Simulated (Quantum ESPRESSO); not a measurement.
# CrIr3: which magnetic order is lowest

A self-consistent run ends on one state, which hangs on the start. Several orders of CrIr3 are started in Quantum ESPRESSO and their energies compared.

Main program and level: Quantum ESPRESSO 7.5; PBE; plane waves with GBRV 1.5 PBE potentials, no spin-orbit coupling.

## (1) The structure

It takes space group Pm-3m (No. 221, cubic). Conventional cell: a = 3.814 Å, b = 3.814 Å, c = 3.814 Å, α = 90.00°, β = 90.00°, γ = 90.00°. Nearest to Cr lie 12 Ir at 2.70 Å. Nearest to Ir lie 4 Cr at 2.70 Å and 8 Ir at 2.70 Å. Farther neighbours are not listed.

The cell comes from Materials Project 2023-11-01, a database of computed structures, and need not be the stable phase.

## (2) Run 1 (ferro +)

The signs are those of the starting moments on the seeded atoms, the atoms that are given a moment.

File pw.in:

```
&CONTROL
  calculation = 'scf'
  prefix = 'pwscf'
  outdir = './tmp'
  pseudo_dir = './pseudo'
  disk_io = 'nowf'
/
&SYSTEM
  ibrav = 0
  nat = 4
  ntyp = 2
  ecutwfc = 40
  ecutrho = 280
  nbnd = 40
  occupations = 'smearing'
  smearing = 'fd'
  degauss = 0.00367493
  nspin = 2
  starting_magnetization(1) = 0.1786
  starting_magnetization(2) = 0
/
&ELECTRONS
  conv_thr = 8d-09
  electron_maxstep = 150
  mixing_beta = 0.3
/
ATOMIC_SPECIES
Cr     51.9961 cr_pbe_v1.5.uspp.F.UPF
Ir    192.2170 ir_pbe_v1.2.uspp.F.UPF
CELL_PARAMETERS angstrom
   3.8141374133    0.0000000000    0.0000000000
   0.0000000000    3.8141374133    0.0000000000
   0.0000000000    0.0000000000    3.8141374133
ATOMIC_POSITIONS crystal
Cr      0.0000000000    0.0000000000    0.0000000000
Ir      0.0000000000    0.5000000000    0.5000000000
Ir      0.5000000000    0.5000000000    0.0000000000
Ir      0.5000000000    0.0000000000    0.5000000000
K_POINTS automatic
8 8 8 0 0 0
```

Run with:

```
> OMP_NUM_THREADS=1 mpirun -n 2 pw.x -nk 2 -in pw.in > pw.out
```

The program printed:

```text
Program PWSCF v.7.5 starts

     Message from routine setup:
     using ibrav=0 with symmetry is DISCOURAGED, use correct ibrav instead

     K-points division:     npool     =       2
     Subspace diagonalization in iterative solution of the eigenvalue problem:

     G-vector sticks info
     --------------------
     sticks:   dense  smooth     PW     G-vecs:    dense   smooth      PW
     Sum        1153     665    213                29423    12893    2205

     Using Slab Decomposition

     bravais-lattice index     =            0
     lattice parameter (alat)  =       7.2077  a.u.
     unit-cell volume          =     374.4429 (a.u.)^3
     number of atoms/cell      =            4
     number of atomic types    =            2
     number of electrons       =        59.00
     number of Kohn-Sham states=           40
     kinetic-energy cutoff     =      40.0000  Ry
     charge density cutoff     =     280.0000  Ry
     scf convergence threshold =      8.0E-09
     mixing beta               =       0.3000
     number of iterations used =            8  plain     mixing
     Exchange-correlation= SLA  PW   PBE  PBE
                           (   1   4   3   4   0   0   0)

     celldm(1)=   7.207675  celldm(2)=   0.000000  celldm(3)=   0.000000
     celldm(4)=   0.000000  celldm(5)=   0.000000  celldm(6)=   0.000000

     crystal axes: (cart. coord. in units of alat)
               a(1) = (   1.000000   0.000000   0.000000 )
               a(2) = (   0.000000   1.000000   0.000000 )
               a(3) = (   0.000000   0.000000   1.000000 )

     reciprocal axes: (cart. coord. in units 2 pi/alat)
               b(1) = (  1.000000  0.000000  0.000000 )
               b(2) = (  0.000000  1.000000  0.000000 )
               b(3) = (  0.000000  0.000000  1.000000 )

     PseudoPot. # 1 for Cr read from file:
     cr_pbe_v1.5.uspp.F.UPF
     Pseudo is Ultrasoft + core correction, Zval = 14.0
     Generated by new atomic code, or converted to UPF format
     Using radial grid of  857 points,  6 beta functions with:
                l(1) =   0
                l(2) =   0
                l(3) =   1
                l(4) =   1
                l(5) =   2
                l(6) =   2
     Q(r) pseudized with  8 coefficients,  rinner =    0.950   0.950   0.950
                                                       0.950   0.950

     PseudoPot. # 2 for Ir read from file:
     ir_pbe_v1.2.uspp.F.UPF
     Pseudo is Ultrasoft + core correction, Zval = 15.0
     Generated by new atomic code, or converted to UPF format
     Using radial grid of  983 points,  7 beta functions with:
                l(1) =   0
                l(2) =   0
                l(3) =   1
                l(4) =   1
                l(5) =   1
                l(6) =   2
                l(7) =   2
     Q(r) pseudized with  8 coefficients,  rinner =    1.400   1.400   1.400
                                                       1.400   1.400

     atomic species   valence    mass     pseudopotential
     Cr               14.00    51.99610     Cr( 1.00)
     Ir               15.00   192.21700     Ir( 1.00)

     Starting magnetic structure
     atomic species   magnetization
     Cr              0.179
     Ir              0.000

     48 Sym. Ops., with inversion, found

   Cartesian axes

     site n.     atom                  positions (alat units)
         1        Cr     tau(   1) = (   0.0000000   0.0000000   0.0000000  )
         2        Ir     tau(   2) = (   0.0000000   0.5000000   0.5000000  )
         3        Ir     tau(   3) = (   0.5000000   0.5000000   0.0000000  )
         4        Ir     tau(   4) = (   0.5000000   0.0000000   0.5000000  )

     number of k points=    35  Fermi-Dirac smearing, width (Ry)=  0.0037
                       cart. coord. in units 2pi/alat
        k(    1) = (   0.0000000   0.0000000   0.0000000), wk =   0.0019531
        k(    2) = (   0.0000000   0.0000000   0.1250000), wk =   0.0117188
        k(    3) = (   0.0000000   0.0000000   0.2500000), wk =   0.0117188
        k(    4) = (   0.0000000   0.0000000   0.3750000), wk =   0.0117188
        k(    5) = (   0.0000000   0.0000000  -0.5000000), wk =   0.0058594
        [... 30 further k-points ...]

     Dense  grid:    29423 G-vectors     FFT dimensions: (  40,  40,  40)

     Smooth grid:    12893 G-vectors     FFT dimensions: (  30,  30,  30)

     Check: negative core charge=   -0.000002
     Generating pointlists ...
     new r_m :   0.2917 (alat units)  2.1023 (a.u.) for type    1
     new r_m :   0.2917 (alat units)  2.1023 (a.u.) for type    2

     Initial potential from superposition of free atoms

     starting charge      56.4999, renormalised to      59.0000

     negative rho (up, down):  5.842E-01 5.840E-01
     Starting wfcs are   46 randomized atomic wfcs

     Self-consistent Calculation

     iteration #  1     ecut=    40.00 Ry     beta= 0.30
     Davidson diagonalization with overlap
     ethr =  1.00E-02,  avg # of iterations =  2.9

     negative rho (up, down):  5.191E-01 5.211E-01

     total energy              =    -717.80538394 Ry
     estimated scf accuracy    <      10.92269754 Ry

     total magnetization       =     0.44 Bohr mag/cell
     absolute magnetization    =     1.21 Bohr mag/cell

     iteration #  2     ecut=    40.00 Ry     beta= 0.30
     Davidson diagonalization with overlap
     ethr =  1.00E-02,  avg # of iterations =  2.2

     negative rho (up, down):  5.229E-01 5.250E-01

     total energy              =    -720.74089163 Ry
     estimated scf accuracy    <      13.87935971 Ry

     total magnetization       =     0.03 Bohr mag/cell
     absolute magnetization    =     0.14 Bohr mag/cell

     iteration #  3     ecut=    40.00 Ry     beta= 0.30
     Davidson diagonalization with overlap
     ethr =  1.00E-02,  avg # of iterations =  1.3

     negative rho (up, down):  4.786E-01 4.898E-01

     total energy              =    -718.50538492 Ry
     estimated scf accuracy    <       3.52399677 Ry

     total magnetization       =     0.17 Bohr mag/cell
     absolute magnetization    =     0.81 Bohr mag/cell

     [... further iterations left out ...]

     iteration # 22     ecut=    40.00 Ry     beta= 0.30
     Davidson diagonalization with overlap
     ethr =  3.20E-09,  avg # of iterations =  2.7

     negative rho (up, down):  4.736E-01 4.954E-01

     total energy              =    -720.90096727 Ry
     estimated scf accuracy    <       0.00000068 Ry

     total magnetization       =     1.24 Bohr mag/cell
     absolute magnetization    =     2.54 Bohr mag/cell

     iteration # 23     ecut=    40.00 Ry     beta= 0.30
     Davidson diagonalization with overlap
     ethr =  1.15E-09,  avg # of iterations =  2.4

     negative rho (up, down):  4.737E-01 4.953E-01

     total energy              =    -720.90096916 Ry
     estimated scf accuracy    <       0.00000078 Ry

     total magnetization       =     1.24 Bohr mag/cell
     absolute magnetization    =     2.55 Bohr mag/cell

     iteration # 24     ecut=    40.00 Ry     beta= 0.30
     Davidson diagonalization with overlap
     ethr =  1.15E-09,  avg # of iterations =  2.0

     negative rho (up, down):  4.737E-01 4.953E-01

     total energy              =    -720.90096968 Ry
     estimated scf accuracy    <       0.00000001 Ry

     total magnetization       =     1.24 Bohr mag/cell
     absolute magnetization    =     2.55 Bohr mag/cell

     iteration # 25     ecut=    40.00 Ry     beta= 0.30
     Davidson diagonalization with overlap
     ethr =  1.76E-11,  avg # of iterations =  4.9

     negative rho (up, down):  4.737E-01 4.953E-01

     Magnetic moment per site  (integrated on atomic sphere of radius R)
     atom   1 (R=0.292)  charge= 12.6176  magn=  1.7795
     atom   2 (R=0.292)  charge= 12.7751  magn= -0.1896
     atom   3 (R=0.292)  charge= 12.7751  magn= -0.1896
     atom   4 (R=0.292)  charge= 12.7751  magn= -0.1896

     End of self-consistent calculation

     [... lines left out ...]
     the Fermi energy is    22.7889 ev

!    total energy              =    -720.90096968 Ry
     estimated scf accuracy    <          4.2E-09 Ry
     smearing contrib. (-TS)   =      -0.00161584 Ry
     internal energy E=F+TS    =    -720.89935385 Ry

     The total energy is F=E-TS. E is the sum of the following terms:
     one-electron contribution =     -85.54945826 Ry
     hartree contribution      =      92.19036776 Ry
     xc contribution           =    -173.73237946 Ry
     ewald contribution        =    -553.80788389 Ry

     total magnetization       =     1.24 Bohr mag/cell
     absolute magnetization    =     2.55 Bohr mag/cell

     convergence has been achieved in  25 iterations

=------------------------------------------------------------------------------=
   JOB DONE.
=------------------------------------------------------------------------------=
```

It took 81 s on 2 MPI ranks of Arm Neoverse V2, shared host; peak memory 0.32 GiB; 2.7 min of CPU time.

Spin moment in the atom's sphere by atom:

```csv
atom,spin moment in the atom's sphere (μB)
Cr1,1.78
Ir2,-0.19
Ir3,-0.19
Ir4,-0.19
```

This step gave:

```yaml
smearing_term_ts: 0.02198 eV
magnetization: 1.241 μB
absolute_magnetization: 2.547 μB
final_state: ferrimagnetic
```

## (3) Start 2: antiferro q=(1/2,1/2,1/2) +−

This order needs a doubled cell of 8 atoms. The wavevector q is in fractions of the reciprocal vectors of the crystal's primitive cell, as the cells of these inputs are built from it; moments change sign between cells as cos(2π q·R).

File pw.in:

```
&CONTROL
  calculation = 'scf'
  prefix = 'pwscf'
  outdir = './tmp'
  pseudo_dir = './pseudo'
  disk_io = 'nowf'
/
&SYSTEM
  ibrav = 0
  nat = 8
  ntyp = 3
  ecutwfc = 40
  ecutrho = 280
  nbnd = 73
  occupations = 'smearing'
  smearing = 'fd'
  degauss = 0.00367493
  nspin = 2
  starting_magnetization(1) = 0.1786
  starting_magnetization(2) = -0.1786
  starting_magnetization(3) = 0
/
&ELECTRONS
  conv_thr = 1.6d-08
  electron_maxstep = 150
  mixing_beta = 0.3
/
ATOMIC_SPECIES
Cr1    51.9961 cr_pbe_v1.5.uspp.F.UPF
Cr2    51.9961 cr_pbe_v1.5.uspp.F.UPF
Ir    192.2170 ir_pbe_v1.2.uspp.F.UPF
CELL_PARAMETERS angstrom
   7.6282748266    0.0000000000    0.0000000000
   3.8141374133    3.8141374133    0.0000000000
   3.8141374133    0.0000000000    3.8141374133
ATOMIC_POSITIONS crystal
Cr1     0.0000000000    0.0000000000    0.0000000000
Cr2     0.5000000000    0.0000000000    0.0000000000
Ir      0.5000000000    0.5000000000    0.5000000000
Ir      0.0000000000    0.5000000000    0.5000000000
Ir      0.0000000000    0.5000000000    0.0000000000
Ir      0.5000000000    0.5000000000    0.0000000000
Ir      0.0000000000    0.0000000000    0.5000000000
Ir      0.5000000000    0.0000000000    0.5000000000
K_POINTS automatic
4 8 8 0 0 0
```

The program printed:

```text
[banner, memory and clock lines left out]
Program PWSCF v.7.5 starts

     Message from routine setup:
     using ibrav=0 with symmetry is DISCOURAGED, use correct ibrav instead

     bravais-lattice index     =            0
     lattice parameter (alat)  =      14.4154  a.u.
     unit-cell volume          =     748.8858 (a.u.)^3
     number of atoms/cell      =            8
     number of atomic types    =            3
     number of electrons       =       118.00
     number of Kohn-Sham states=           73
     kinetic-energy cutoff     =      40.0000  Ry
     charge density cutoff     =     280.0000  Ry
     scf convergence threshold =      1.6E-08
     mixing beta               =       0.3000
     number of iterations used =            8  plain     mixing
     Exchange-correlation= SLA  PW   PBE  PBE
                           (   1   4   3   4   0   0   0)

     celldm(1)=  14.415350  celldm(2)=   0.000000  celldm(3)=   0.000000
     celldm(4)=   0.000000  celldm(5)=   0.000000  celldm(6)=   0.000000

     crystal axes: (cart. coord. in units of alat)
               a(1) = (   1.000000   0.000000   0.000000 )
               a(2) = (   0.500000   0.500000   0.000000 )
               a(3) = (   0.500000   0.000000   0.500000 )

     reciprocal axes: (cart. coord. in units 2 pi/alat)
               b(1) = (  1.000000 -1.000000 -1.000000 )
               b(2) = (  0.000000  2.000000  0.000000 )
               b(3) = (  0.000000  0.000000  2.000000 )

     PseudoPot. # 1 for Cr read from file:
     cr_pbe_v1.5.uspp.F.UPF
     Pseudo is Ultrasoft + core correction, Zval = 14.0

     PseudoPot. # 2 for Cr read from file:
     cr_pbe_v1.5.uspp.F.UPF
     Pseudo is Ultrasoft + core correction, Zval = 14.0

     PseudoPot. # 3 for Ir read from file:
     ir_pbe_v1.2.uspp.F.UPF
     Pseudo is Ultrasoft + core correction, Zval = 15.0

     atomic species   valence    mass     pseudopotential
     Cr1              14.00    51.99610     Cr( 1.00)
     Cr2              14.00    51.99610     Cr( 1.00)
     Ir               15.00   192.21700     Ir( 1.00)

     Starting magnetic structure
     atomic species   magnetization
     Cr1             0.179
     Cr2            -0.179
     Ir              0.000

     48 Sym. Ops., with inversion, found

   Cartesian axes

     site n.     atom                  positions (alat units)
         1        Cr1    tau(   1) = (   0.0000000   0.0000000   0.0000000  )
         2        Cr2    tau(   2) = (   0.5000000   0.0000000   0.0000000  )
         3        Ir     tau(   3) = (   1.0000000   0.2500000   0.2500000  )
         4        Ir     tau(   4) = (   0.5000000   0.2500000   0.2500000  )
         5        Ir     tau(   5) = (   0.2500000   0.2500000   0.0000000  )
         6        Ir     tau(   6) = (   0.7500000   0.2500000   0.0000000  )
         7        Ir     tau(   7) = (   0.2500000   0.0000000   0.2500000  )
         8        Ir     tau(   8) = (   0.7500000   0.0000000   0.2500000  )

     number of k points=    19  Fermi-Dirac smearing, width (Ry)=  0.0037
                       cart. coord. in units 2pi/alat
        k(    1) = (   0.0000000   0.0000000   0.0000000), wk =   0.0039062
        k(    2) = (   0.0000000   0.0000000   0.2500000), wk =   0.0234375
        k(    3) = (   0.0000000   0.0000000   0.5000000), wk =   0.0234375
        k(    4) = (   0.0000000   0.0000000   0.7500000), wk =   0.0234375
        k(    5) = (   0.0000000   0.0000000  -1.0000000), wk =   0.0117188
        [... 14 further k-points ...]

     Dense  grid:    58887 G-vectors     FFT dimensions: (  80,  60,  60)

     Smooth grid:    25605 G-vectors     FFT dimensions: (  60,  45,  45)

     Check: negative core charge=   -0.000002
     Generating pointlists ...
     new r_m :   0.1458 (alat units)  2.1023 (a.u.) for type    1
     new r_m :   0.1458 (alat units)  2.1023 (a.u.) for type    2
     new r_m :   0.1458 (alat units)  2.1023 (a.u.) for type    3

     Initial potential from superposition of free atoms

     starting charge     112.9998, renormalised to     118.0000

     negative rho (up, down):  1.138E+00 1.138E+00
     Starting wfcs are   92 randomized atomic wfcs

     Self-consistent Calculation

     iteration #  1     ecut=    40.00 Ry     beta= 0.30
     Davidson diagonalization with overlap
     ethr =  1.00E-02,  avg # of iterations =  2.0

     negative rho (up, down):  1.017E+00 1.017E+00

     total energy              =   -1435.65337315 Ry
     estimated scf accuracy    <      21.71428995 Ry

     total magnetization       =    -0.00 Bohr mag/cell
     absolute magnetization    =     2.22 Bohr mag/cell

     iteration #  2     ecut=    40.00 Ry     beta= 0.30
     Davidson diagonalization with overlap
     ethr =  1.00E-02,  avg # of iterations =  4.5

     negative rho (up, down):  1.024E+00 1.024E+00

     total energy              =   -1441.52915096 Ry
     estimated scf accuracy    <      27.56859017 Ry

     total magnetization       =    -0.00 Bohr mag/cell
     absolute magnetization    =     0.21 Bohr mag/cell

     [... further iterations left out ...]

     iteration # 34     ecut=    40.00 Ry     beta= 0.30
     Davidson diagonalization with overlap
     ethr =  9.34E-11,  avg # of iterations =  2.0

     negative rho (up, down):  9.507E-01 9.507E-01

     total energy              =   -1441.77088651 Ry
     estimated scf accuracy    <       0.00000003 Ry

     total magnetization       =     0.00 Bohr mag/cell
     absolute magnetization    =     0.00 Bohr mag/cell

     iteration # 35     ecut=    40.00 Ry     beta= 0.30
     Davidson diagonalization with overlap
     ethr =  2.32E-11,  avg # of iterations =  1.9

     negative rho (up, down):  9.507E-01 9.507E-01

     Magnetic moment per site  (integrated on atomic sphere of radius R)
     atom   1 (R=0.146)  charge= 12.6190  magn=  0.0004
     atom   2 (R=0.146)  charge= 12.6189  magn= -0.0002
     atom   3 (R=0.146)  charge= 12.7712  magn= -0.0000
     atom   4 (R=0.146)  charge= 12.7712  magn= -0.0000
     atom   5 (R=0.146)  charge= 12.7713  magn= -0.0000
     atom   6 (R=0.146)  charge= 12.7713  magn= -0.0000
     atom   7 (R=0.146)  charge= 12.7713  magn= -0.0000
     atom   8 (R=0.146)  charge= 12.7713  magn= -0.0000

     End of self-consistent calculation

     [... lines left out ...]
     the Fermi energy is    22.9126 ev

!    total energy              =   -1441.77088651 Ry
     estimated scf accuracy    <          2.4E-09 Ry
     smearing contrib. (-TS)   =      -0.00674772 Ry
     internal energy E=F+TS    =   -1441.76413880 Ry

     The total energy is F=E-TS. E is the sum of the following terms:
     one-electron contribution =    -170.91974831 Ry
     hartree contribution      =     184.04349189 Ry
     xc contribution           =    -347.27211461 Ry
     ewald contribution        =   -1107.61576777 Ry

     total magnetization       =     0.00 Bohr mag/cell
     absolute magnetization    =     0.00 Bohr mag/cell

     convergence has been achieved in  35 iterations
```

Wall time 7 min (2 MPI ranks); peak memory 0.61 GiB.

Spin moment in the atom's sphere by atom:

```csv
atom,spin moment in the atom's sphere (μB)
Cr1,0.0004
Cr2,-0.0002
Ir3,0.0000
Ir4,0.0000
Ir5,0.0000
Ir6,0.0000
Ir7,0.0000
Ir8,0.0000
```

Read from the output:

* smearing term TS: 0.09181 eV
* magnetization: 0 μB
* absolute magnetization: 0 μB
* final state: non-magnetic

(Continued in part 2 of 2.)

[Logs and program files are shortened in this print: banners, set-up blocks, solver, clock and traceback lines can be left out without a mark of their own.]

[Logs are printed without paths, hosts, clocks, repeated set-up lines and the standing remarks that a program may print on its own settings, such as how far it seeks lower states.]

[Hosts, paths, dates, database ids (printed as entryN), source tags and the programs' standing remarks are cut or masked in the printed files.]

[Where a cell is said to come from a database of computed structures, the database is the Materials Project.]
